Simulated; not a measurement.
# CaSi2 with P on a Si site: unfolded bands, part 2 of 3

Wanted: the spectral function A(k,E) of CaSi2 with P on a Si site along the parent's path.

DFT, PBEsol, plane-wave PAW, default files, scalar-relativistic.

So far. Step 2 (The host crystal): The run ends at a pressure of -1.49 GPa, with forces up to 0.073 eV/Å.

## Step 4: Unfolding onto the small cell

The supercell folds the bands of 8 small cells together. Projecting each state on the small cell's wave vectors undoes that and gives the initial-state part of what angle-resolved photoemission maps, without matrix elements.

The input, input.yaml:

```yaml
crystal:
  lattice:
    - [0.0, 6.648063876, 0.0]
    - [-7.6765229368, 2.216021292, -5.2785132902]
    - [-7.6765229368, -2.216021292, 5.2785132902]
  atoms:
    - { symbol: Ca, position: [-0.0008797701, 0.7488787128, 0.7494474033] }
    - { symbol: Ca, position: [0.4992499143, 0.8744907669, 0.8752848027] }
    - { symbol: Ca, position: [0.0009804609, 0.5011481562, 0.4988518438] }
    - { symbol: Ca, position: [0.5000267536, 0.6254699206, 0.6236972276] }
    - { symbol: Ca, position: [-0.0008797701, 0.2505525967, 0.2511212872] }
    - { symbol: Ca, position: [0.5000267536, 0.3763027724, 0.3745300794] }
    - { symbol: Ca, position: [0.0017563748, -0.0007849498, 0.0007849498] }
    - { symbol: Ca, position: [0.4992499143, 0.1247151973, 0.1255092331] }
    - { symbol: Si, position: [0.1964052426, 0.4518313087, 0.0458871073] }
    - { symbol: Si, position: [0.6969807021, 0.5787898065, 0.1710363529] }
    - { symbol: P, position: [0.19622404, 0.2068780439, 0.7931219561] }
    - { symbol: Si, position: [0.701245037, 0.3250188267, 0.9232047741] }
    - { symbol: Si, position: [0.1964052426, 0.9541128927, 0.5481686913] }
    - { symbol: Si, position: [0.701245037, 0.0767952259, 0.6749811733] }
    - { symbol: Si, position: [0.1961112809, 0.704854688, 0.295145312] }
    - { symbol: Si, position: [0.6969807021, 0.8289636471, 0.4212101935] }
    - { symbol: Si, position: [0.7996039305, 0.5459842658, 0.9528853202] }
    - { symbol: Si, position: [0.3021957205, 0.6712467256, 0.0768968074] }
    - { symbol: Si, position: [0.8059963547, 0.295755261, 0.704244739] }
    - { symbol: Si, position: [0.3043807766, 0.419092256, 0.8274767906] }
    - { symbol: Si, position: [0.7996039305, 0.0471146798, 0.4540157342] }
    - { symbol: Si, position: [0.3043807766, 0.1725232094, 0.580907744] }
    - { symbol: Si, position: [0.8005148747, 0.7971627973, 0.2028372027] }
    - { symbol: Si, position: [0.3021957205, 0.9231031926, 0.3287532744] }
kpoints:
  mp_grid: { grid: [6, 4, 4] }
scf:
  occupations: { method: fermi_dirac, width: 0.05 }
  n_extra_bands: 27
hamiltonian:
  xc: pbesol
  pseudopotentials: { kind: paw }
output:
  forces: true
  stress: true
  dos:
    projected:
      site_lists:
        Ca: [0, 1, 2, 3, 4, 5, 6, 7]
        Si: [8, 9, 11, 12, 13, 14, 15, 16, 17, 18, 19, 20, 21, 22, 23]
        P: [10]
    de: 0.05
    e_range: [-30, 12]
    method: { smearing: { sigma: 0.1, scheme: gaussian } }
  eigenstates:
    kpoints:
      - [0.0, 0.0, 0.0]
      - [0.0, -0.08333333, 0.08333333]
      - [0.0, -0.16666667, 0.16666667]
      - [0.0, -0.25, 0.25]
      - [0.0, -0.33333333, 0.33333333]
      - [0.0, -0.41666667, 0.41666667]
      # [... 38 more points ...]
      - [-0.38601575, 0.46200525, 0.38601575]
      - [-0.5, 0.5, -0.5]
    e_range: [-9.0, 4.0]
    unfold: { supercell_matrix: [[1, 1, -2], [-2, 2, -1], [-2, 2, 1]] }
```

Started as:

```bash
$ dft run input.yaml --threads 4 --pin off --max-ram 12288MiB --backend cpu --events-out ev --progress --plain --runs-dir out
```

Numbers of over 12 decimals in the logs are rounded to 6 here.

The log of the run:

```text
[...]
Crystal: 24 atoms, lattice volume = 538.767 Å³
Basis set: ecut = 420 eV, 10503 PW (Γ), exchange–correlation on 90×144×144 points (8 copies of the dense FFT grid, shifted against one another)
Bands: 100, of which v1, the nominal top of the filled ones, is band 73 counted from 1 (72 counted from 0)
Symmetry: 2 space group operations
[...]
k-points: 34 of 96 (time reversal used)
[...]
SCF iter   1: F=—  HF=-24422.584574 eV  |F-HF|=—  |Δ(HF+E_count)|=         —  Δρ=2.77e-3  dr2=6.52e-2  ethr=1.77e-3  ⟨swp⟩=10.9  Hψ=19622  notcnv=0  defer=226
[...]
SCF iter   7: F=-24422.571934 eV  HF=-24422.571934 eV  |F-HF|=5.44e-8  |Δ(HF+E_count)|=   1.07e-7  Δρ=2.08e-6  dr2=7.97e-8  ethr=6.90e-11  ⟨swp⟩=19.1  Hψ=22805  notcnv=0
SCF 1 converged in 7 iterations: F = -24422.571934 eV  dr2 = 7.97e-8
[...]
SCF converged after 7 iterations
Free energy (F): -24422.571934 eV
[...]
Internal energy: -24422.497913 eV  (E = F + TS)
E sigma→0 (E₀):  -24422.534924 eV
Entropy (-TS):   -0.074021 eV (-3.084 meV/atom)
Fermi energy:    7.361498 eV
[...]
--- Forces (eV/Å), atoms counted from 1 ---
  atom   1  Ca     0.00244743    -0.02333260     0.00067518
  atom   2  Ca     0.00479694     0.01919246    -0.00034643
  atom   3  Ca     0.00000000    -0.02588524    -0.00972892
  atom   4  Ca    -0.00138231     0.02156895     0.00640367
  atom   5  Ca    -0.00244743    -0.02333260     0.00067518
  atom   6  Ca     0.00138231     0.02156895     0.00640367
  atom   7  Ca     0.00000000    -0.01248733    -0.00216436
  atom   8  Ca    -0.00479694     0.01919246    -0.00034643
  atom   9  Si    -0.00162523    -0.00672789    -0.01651105
  atom  10  Si     0.00146654     0.00541048    -0.00640786
  atom  11  P      0.00000000     0.00621197    -0.00507416
  atom  12  Si    -0.00339904     0.00735763    -0.01145236
  atom  13  Si     0.00162523    -0.00672789    -0.01651105
  atom  14  Si     0.00339904     0.00735763    -0.01145236
  atom  15  Si     0.00000000    -0.00674465    -0.01332163
  atom  16  Si    -0.00146654     0.00541048    -0.00640786
  atom  17  Si    -0.00380165    -0.00715509     0.00536096
  atom  18  Si    -0.00414176     0.00838696     0.01492139
  atom  19  Si     0.00000000     0.00387285     0.00486121
  atom  20  Si     0.01208138    -0.00371692     0.01702612
  atom  21  Si     0.00380165    -0.00715509     0.00536096
  atom  22  Si    -0.01208138    -0.00371692     0.01702612
  atom  23  Si     0.00000000    -0.00694351     0.00611998
  atom  24  Si     0.00414176     0.00838696     0.01492139
  max |Σ_I F_I| component: 3.14e-5 eV/Å
--- Stress (GPa, compression-positive) ---
       -2.620740      -0.000000      -0.000000
       -0.000000      -2.582077      -0.012376
       -0.000000      -0.012376      -1.865654
  P = ⅓ Tr σ = -2.3562 GPa (-23.562 kbar)
--- Band table (eV; the first three rows and the last of 34) ---
  k-point 0: bands = [... 69 lower, 6.2050, 7.1103, 7.2224, 7.2267, 7.3605, 7.3899, 7.6622, 7.6895, ... 23 higher]
  k-point 1: bands = [... 69 lower, 6.1993, 6.6725, 7.1370, 7.4568, 7.5055, 7.5483, 7.5746, 8.0189, ... 23 higher]
  k-point 2: bands = [... 69 lower, 6.2645, 6.3483, 6.3575, 7.5441, 7.5668, 7.7774, 7.7819, 8.4726, ... 23 higher]
  k-point 33: bands = [... 69 lower, 6.1287, 6.5758, 6.6731, 7.1555, 7.2679, 8.0910, 8.2042, 8.2542, ... 23 higher]
```

Wall time 99 s (4 threads of Intel Xeon Platinum 8488C (Sapphire Rapids), shared host); peak memory 3 GiB; 6.6 min of CPU time.

Numbers from this step:

```yaml
pressure: -2.356 GPa
zero_of_energy: Fermi level
share_of_occupied_states_in_no_projected_shell: 0.0252 of the occupied states in the window
dos_at_the_fermi_level: 9.046 states/eV/cell
```

A(k,E), total over k along the path and E. Zero: Fermi level.

Values in eV⁻¹, 12 rows by 16 columns, each cell a mean:
```
2.13 0.91 1.43 1.08 1.21 1.24 1.40 0.60 0.50 1.31 2.63 1.96 0.60 0.31 0.51 0.61
1.08 1.80 2.12 1.77 1.26 0.31 0.23 0.43 0.28 1.04 0.90 1.01 1.12 0.68 0.51 0.81
0.29 0.88 1.47 0.82 0.38 0.77 0.47 0.61 0.97 0.58 0.19 0.16 0.68 0.66 0.74 0.56
0.39 1.16 0.78 0.64 0.35 0.20 0.54 0.80 0.76 0.17 0.26 0.16 0.16 0.42 0.24 0.39
1.61 1.38 1.05 0.49 0.62 0.59 0.43 0.52 0.77 0.91 1.37 0.93 0.75 0.58 0.40 0.41
0.76 0.17 0.30 0.72 0.27 0.72 1.29 1.46 1.27 1.13 1.08 1.46 0.80 1.10 1.15 1.12
0.21 0.08 0.09 0.51 0.80 0.63 0.31 0.64 0.71 0.71 0.29 0.42 1.09 0.36 0.45 0.97
0.53 0.09 0.08 0.35 0.88 0.73 0.62 0.29 0.16 0.48 0.72 0.68 0.33 0.66 0.63 0.40
0.37 0.45 0.21 0.58 0.41 0.27 0.30 0.08 0.15 0.47 0.18 0.24 0.48 0.25 0.31 0.08
0.06 0.42 0.67 0.33 0.50 0.18 0.12 0.13 0.38 0.13 0.05 0.06 0.35 0.25 0.11 0.13
0.03 0.05 0.06 0.05 0.12 0.66 0.61 0.70 0.42 0.04 0.02 0.02 0.07 0.59 0.57 0.68
0.02 0.02 0.03 0.03 0.06 0.69 0.94 0.29 0.07 0.02 0.02 0.02 0.04 0.54 1.04 0.55
```
Columns: k along the path (Å⁻¹) from 0 to 4.83 (not evenly spaced); rows upwards: E (eV) from -8.7 to 3.02.

Peaks of A(k,E) at the labelled points: for each region the eleven nearest the zero at most, each over 6 % of that point's highest, less those above the energy where the solved bands run out; weight and spread sum the levels within three half widths or 0.3 eV, so near peaks share levels. Peaks of the spectral function, the first 40 of 54 rows:

```tsv
point	weight on	E (eV)	A (1/eV)	weight near the peak	rms spread of levels (eV)
Γ	total	-4.52	1.477	0.914	0.04
Γ	total	-2.52	1.582	1.071	0.138
Γ	total	-1.16	3.041	1.88	0.035
Γ	total	1.56	1.277	0.993	0.23
Γ	total	2.82	5.132	3.93	0.12
T	total	-6.1	1.502	0.934	0
T	total	-0.86	3.111	1.894	0.024
T	total	0.26	1.685	1.02	0.132
T	total	1.52	3.53	3.136	0.222
H_2	total	-8.42	0.987	0.824	0.163
H_2	total	-8.18	1.027	1.669	0.372
H_2	total	-7.62	1.597	1.395	0.249
H_2	total	-4.72	1.459	0.936	0.116
H_2	total	-2.76	1.282	0.948	0.188
H_2	total	-1.88	1.502	0.989	0.134
H_2	total	0.34	1.613	0.99	0.034
H_2	total	2.42	1.671	1.019	0.081
H_0	total	-8.26	1.5	1.411	0.231
H_0	total	-7.86	1.267	1.76	0.347
H_0	total	-7.4	0.879	1.009	0.246
H_0	total	-4.7	1.441	0.91	0.094
H_0	total	-3.72	0.332	0.196	0.271
H_0	total	-2.74	1.277	0.958	0.176
H_0	total	-1.8	1.268	0.994	0.179
H_0	total	0.34	1.611	0.998	0.062
H_0	total	2.42	1.642	1.099	0.172
L	total	-7.44	1.232	0.93	0.093
L	total	-6.3	0.164	0.08	0.181
L	total	-2.54	2.539	2.231	0.249
L	total	-2	1.685	2.317	0.319
L	total	-0.16	1.758	1.168	0.161
L	total	0.52	1.36	0.992	0.159
S_0	total	-8.02	2.262	1.768	0.19
S_0	total	-4.76	1.404	0.927	0.105
S_0	total	-3.78	0.265	0.138	0.233
S_0	total	-2.38	1.409	1.845	0.3
S_0	total	-1.94	1.349	1.388	0.222
S_0	total	0.28	1.599	0.997	0.049
S_0	total	2.24	1.55	1.013	0.079
S_2	total	-7.94	1.936	1.791	0.205
```

The DOS has structure finer than the step of the table below, so its rows give means over 1 eV, whole bins alone (the curve runs from -23.9 to 2.77 eV). Peaks (eV: height): total -22.0: 199; Si 3p -2.5: 13.3, -1.5: 14.9, 0.6: 5.20, 1.9: 7.20; Si 3s -10.3: 4.62, -9.8: 4.81, -9.0: 5.64, -7.5: 3.89; Ca 3d* -1.5: 1.70, 0.5: 5.50, 1.1: 5.70, 2.3: 10.5; Ca 4s -1.4: 1.36, 0.1: 1.15, 1.8: 1.70, 2.6: 1.54.

* holds the states left over by the projection beside any projected weight of its own. Table of DOS by E, zero at the Fermi level; means over each step; 7 of 9 lines; values in states/eV/cell:

```tsv
E (eV)	total	Si 3p	Si 3s	Ca 3d*	Ca 4s	P 3p	P 3s
-23	0	0	0	0	0	0	0
-22	48.0	0.419	0.0675	0	0.0505	0.0180	0.00302
-21	0	0	0	0	0	0	0
-20	0	0	0	0	0	0	0
-19	0	0	0	0	0	0	0
-18	0	0	0	0	0	0	0
-17	0	0	0	0	0	0	0
-16	0	0	0	0	0	0	0
-15	0	0	0	0	0	0	0
-14	0	0	0	0	0	0	0
-13	0.00143	2.1e-4	4.0e-4	0	1.3e-4	1.1e-5	6.6e-4
-12	2.00	0.337	0.492	1.7e-4	0.144	0.0148	0.992
-11	1.91	0.270	1.36	0.00468	0.220	0.0129	0.0297
-10	5.60	1.19	3.80	0.0195	0.329	0.103	0.115
-9	5.76	1.42	3.95	0.0310	0.161	0.116	0.0526
-8	2.57	0.835	1.49	0.0207	0.0210	0.116	0.0751
-7	5.40	2.12	2.86	0.0555	0.0174	0.244	0.0750
-6	5.10	1.88	2.36	0.0611	0.348	0.348	0.0719
-5	4.91	2.50	1.55	0.0648	0.321	0.415	0.0239
-4	9.54	6.81	0.739	0.157	0.576	1.18	0.0236
-3	13.2	10.8	0.821	0.337	0.417	0.629	0.0333
-2	14.8	11.8	0.811	0.933	0.615	0.489	0.0274
-1	8.12	6.03	0.390	0.901	0.635	0.126	0.00695
0	7.86	3.25	0.559	3.07	0.724	0.186	0.0635
1	11.2	4.28	1.08	4.73	0.658	0.285	0.120
2	17.8	5.93	1.52	8.65	1.27	0.381	0.0822
```

Simulated valence spectra by photon energy, shown to 13 eV, since a deeper line would dwarf them at some energies; the 100 % can be that line's tail at the edge; this run's widths, added to any smearing of the DOS itself: Gaussian 0.2 eV, Lorentzian 0.2 eV plus 0.05 an eV of depth. Table of intensity by binding energy, zero at the Fermi level; values in % of the maximum within 13 eV:

```tsv
binding energy (eV)	21.2 eV	60 eV	400 eV	1486.7 eV	5950 eV
-1.0	2.51	2.37	3.22	2.82	1.83
-0.5	5.80	4.73	4.91	4.16	2.85
0.0	54.5	35.7	22.5	18.6	15.0
0.5	37.0	29.1	24.0	18.5	13.1
1.0	59.6	54.0	49.8	35.4	22.5
1.5	98.6	97.3	95.5	67.0	41.3
2.0	80.0	86.8	93.4	65.8	39.1
2.5	57.1	72.2	84.6	58.1	32.4
3.0	53.4	70.3	86.7	63.3	38.3
3.5	44.9	59.1	76.5	59.4	38.7
4.0	39.1	49.7	67.4	54.4	36.7
4.5	28.9	37.0	53.2	47.6	35.0
5.0	20.5	28.9	46.6	55.6	49.9
5.5	21.0	30.5	52.3	69.2	65.7
6.0	20.0	30.0	52.6	71.8	68.7
6.5	17.9	28.2	50.3	70.0	67.1
7.0	19.4	31.2	56.2	79.0	75.9
7.5	17.8	29.4	53.9	76.8	74.2
8.0	11.5	19.4	37.2	54.2	52.5
8.5	13.4	23.4	45.9	69.5	68.6
9.0	18.2	32.3	63.4	98.1	98.0
9.5	17.5	31.3	62.4	97.0	97.2
10.0	15.8	28.7	58.3	91.3	91.7
10.5	12.8	23.8	49.6	78.2	78.7
11.0	6.97	13.9	30.8	47.7	47.3
11.5	-	8.47	20.8	31.2	30.1
12.0	-	11.9	29.0	45.3	45.5
12.5	-	8.40	22.1	33.2	32.2
```

Maxima picked by a test of local sharpness, so broad peaks and shoulders can be missing; peaks within 0.45 eV of a curve's cut are left out. Valence peaks, by row:

```tsv
photon energy (eV)	binding energy (eV)	height (% of the maximum within 13 eV)	main shell	its share (%)
21.2	9.1	18.43	Si 3s	64.91
21.2	7.15	19.5	Si 3s	46.9
21.2	5.75	21.83	Si 3s	36.34
21.2	1.55	100	Ca 3d*	61.79
21.2	0.1	66.63	Ca 3d*	87.58
60	22	74.88	Ca 3p	98.05
60	12.1	12.49	P 3s	47.24
60	9.1	32.75	Si 3s	72.2
60	7.2	31.64	Si 3s	57.19
60	5.8	32.08	Si 3s	49.32
60	2.55	72.43	Si 3p	72.63
60	1.6	100	Si 3p	59.03
60	0.1	43.75	Ca 3d*	68.56
400	22	1127	Ca 3p	99.81
400	12.15	30.41	P 3s	45.74
400	9.15	64.54	Si 3s	77.59
400	7.2	57.19	Si 3s	67
400	5.8	55.68	Si 3s	60.17
400	3.05	86.9	Si 3p	70.99
400	1.65	100	Si 3p	72.52
400	0.15	28.03	Si 3p	43.51
1487	22	992.3	Ca 3p	99.79
1487	12.15	47.79	P 3s	54.13
1487	9.15	100	Si 3s	88.55
1487	7.25	80.77	Si 3s	83.81
1487	5.8	75.3	Si 3s	78.68
1487	3.1	64.04	Si 3p	47.4
1487	1.65	70.61	Si 3p	51.17
1487	0.15	23.21	Si 3s	39.73
5950	22	344.6	Ca 3p	99.51
5950	12.15	48.12	P 3s	59.88
5950	9.15	100	Si 3s	92.97
5950	7.25	77.72	Si 3s	91.46
5950	5.8	71.98	Si 3s	86.43
5950	3.15	39.55	Si 3s	61.74
5950	1.65	43.29	Si 3s	55.69
5950	0.15	18.77	Si 3s	51.59
```

The intensity has structure finer than the step of the table below, so its rows give means over 2 eV, whole bins alone (the curve runs from -23.9 to 1.38 eV). Peaks (eV: height): Si K-beta -2.0: 100.0; Si K-beta, E along x -2.6: 85.7; Si K-beta, E along y -2.6: 85.8; Si K-beta, E along z -1.6: 161; Si L2,3 -9.3: 100.0, -7.1: 75.2.

Shapes are the site's partial DOS without matrix elements, which overweights lines from ligand s bands. Table of intensity by emission energy less the core level's binding energy, zero at the Fermi level; means over each step; 7 of 10 lines; values in % of the unpolarised maximum:

```tsv
emission energy less the core level's binding energy (eV)	Si K-beta	Si K-beta, E along x	Si K-beta, E along y	Si K-beta, E along z	Si L2,3	P K-beta	P K-beta, E along x
-22	1.31	0.935	0.936	2.06	0.838	0.761	0.545
-20	0.508	0.416	0.416	0.692	0.414	0.394	0.342
-18	0.366	0.352	0.352	0.395	0.491	0.381	0.373
-16	0.483	0.496	0.496	0.454	0.844	0.532	0.539
-14	0.947	1.04	1.04	0.767	2.34	0.963	0.940
-12	3.17	3.61	3.61	2.30	17.1	2.77	2.83
-10	9.55	11.9	11.9	4.91	84.0	9.82	13.6
-8	14.0	18.9	18.9	4.18	70.0	18.9	24.4
-6	22.3	23.5	23.5	20.0	63.7	38.7	35.1
-4	61.7	56.2	56.1	72.7	27.9	86.2	75.4
-2	91.9	69.6	69.5	136	21.4	49.0	37.6
0	21.8	12.1	12.1	40.2	5.61	9.70	6.95
```

Sums over each group's atoms; left-over states aren't shared out by site. Site centres, by row:

```tsv
group	element	shell	occupied states	centre of occupied part (eV)	centre up to the window's top (eV)
Ca	Ca	4s	4.128	-4.712	-2.139
Ca	Ca	3p	47.43	-22.01	-22.01
Ca	Ca	4p	0.4762	-4.951	-4.483
Si	Si	3s	20.88	-7.525	-6.251
Si	Si	3p	47.41	-3.699	-2.519
P	P	3s	1.549	-10.32	-8.601
P	P	3p	3.851	-4.495	-3.39
```

Window up to 2.8 eV. Shell moments, by row:

```tsv
element	shell	occupied states an atom	centre of occupied part (eV)	rms width of occupied part (eV)	centre up to the window's top (eV)	rms width up to the window's top (eV)
Ca	4s	0.516	-4.712	3.959	-2.139	4.378
Ca	3p	5.928	-22.01	0.08949	-22.01	0.08949
Ca	4p	0.05953	-4.951	3.173	-4.483	3.474
P	3s	1.549	-10.32	3.051	-8.601	5.009
P	3p	3.851	-4.495	2.444	-3.39	3.21
Si	3s	1.392	-7.525	2.811	-6.251	4.103
Si	3p	3.161	-3.699	2.944	-2.519	3.397
Ca	3d*	0.4066	-1.911	1.826	1.133	1.627
```

Table of broadened DOS, unweighted empty DOS by E, zero at the Fermi level; read off at these points:

E (eV), broadened DOS, unweighted empty DOS (states/eV/cell) and a bar:
```
    -0.93        0.0 
    -0.82        0.0 
    -0.62        0.0 
    -0.53        0.1 
    -0.33        0.7 #
    -0.23        1.7 ###
    -0.03        5.2 ########
     0.07        7.3 ############
     0.28       10.3 #################
     0.38       10.9 ##################
     0.57       11.0 ##################
     0.68       10.8 ##################
     0.88       10.8 ##################
     0.97       11.1 ##################
     1.18       11.7 ###################
     1.27       12.1 ####################
     1.48       13.7 ######################
     1.57       14.9 ########################
     1.77       17.2 ############################
     1.88       18.0 #############################
     2.08       18.4 ##############################
     2.17       18.4 ##############################
```

The spectra weight each projected shell by its atomic cross section (Dirac–Hartree–Slater) and angular factor, for linear light with the analyser at 30° from the polarisation. Broadening, on top of any smearing of the DOS itself: a Gaussian of 0.2 eV and a Lorentzian of 0.2 eV plus 0.05 times the binding energy (full widths), Fermi edge at 300 K. Curves are cut 10 eV under the photon energy, above any shell that the free atom's threshold puts out of reach, or at the lower edge of the window: 11.2 eV at 21.2 eV, 23.9 eV at 60 eV, 23.9 eV at 400 eV, 23.9 eV at 1486.7 eV and 23.9 eV at 5950 eV. A star in tables and legends marks shells that hold the states left over by the projection (2.5 % of the filled ones), a stand-in for orbitals that the files don't project on. Dipole terms alone, which is rough above 3 keV; no background, satellites or final-state effects.

How the area divides among the shells (%):

```tsv
shell	21.2 eV	60 eV	400 eV	1486.7 eV	5950 eV
Ca 4s	2.2	1.1	0.5	1.2	3.3
Ca 3p	0.0	23.1	77.0	72.1	50.1
P 3s	0.3	1.9	1.0	1.9	4.3
P 3p	9.1	3.5	1.3	0.8	0.4
Si 3s	17.6	21.7	10.0	18.8	39.5
Si 3p	30.3	36.1	9.6	5.1	2.3
Ca 3d*	40.4	12.6	0.6	0.1	0.0
```

States with weight above 0.08 nearest the zero at Γ of the zone, within the window kept, -9.0 to 3.1 eV (levels that the program groups as degenerate share a row):

```tsv
E (eV)	weight, total
-2.53	0.82
-2.40	0.10
-1.17	0.95
-1.16	0.92
1.27	0.21
1.57	0.57
2.00	0.11
2.51	0.18
2.67	0.24
2.69	0.54
```

States with weight above 0.08 nearest the zero at T of the zone, within the window kept, -9.0 to 3.1 eV (levels that the program groups as degenerate share a row):

```tsv
E (eV)	weight, total
-0.86	0.96
-0.85	0.93
0.24	0.84
1.19	0.96
1.50	0.72
1.53	0.90
1.66	0.23
1.88	0.18
2.14	0.42
2.65	0.16
```

States with weight above 0.08 nearest the zero at H2 of the zone, within the window kept, -9.0 to 3.1 eV (levels that the program groups as degenerate share a row):

```tsv
E (eV)	weight, total
-7.56	0.18
-4.72	0.86
-3.36	0.09
-2.78	0.61
-2.54	0.22
-1.89	0.72
-1.81	0.09
0.34	0.98
2.36	0.09
2.43	0.82
```

States with weight above 0.08 nearest the zero at H0 of the zone, within the window kept, -9.0 to 3.1 eV (levels that the program groups as degenerate share a row):

```tsv
E (eV)	weight, total
-2.77	0.52
-2.59	0.22
-2.12	0.29
-1.84	0.11
-1.78	0.50
0.34	0.95
2.28	0.11
2.40	0.25
2.43	0.58
2.98	0.09
```

The largest force component on a free atom is 0.026 eV/Å, so the atoms are at rest for these settings too. At the Fermi level the DOS is 9.05 states/eV a cell.

(Part 2 of 3 ends here.)

[Logs are printed without paths, hosts, clocks, repeated set-up lines and the standing remarks that a program may print on its own settings, such as how far it seeks lower states.]

[Hosts, paths, dates, database ids (printed as entryN), source tags and the programs' standing remarks are cut or masked in the printed files.]

[Maps of the electrostatic potential energy from the program leave out the sawtooth potential of an applied field or a dipole correction, so their vacuum need not be flat; work functions include it.]
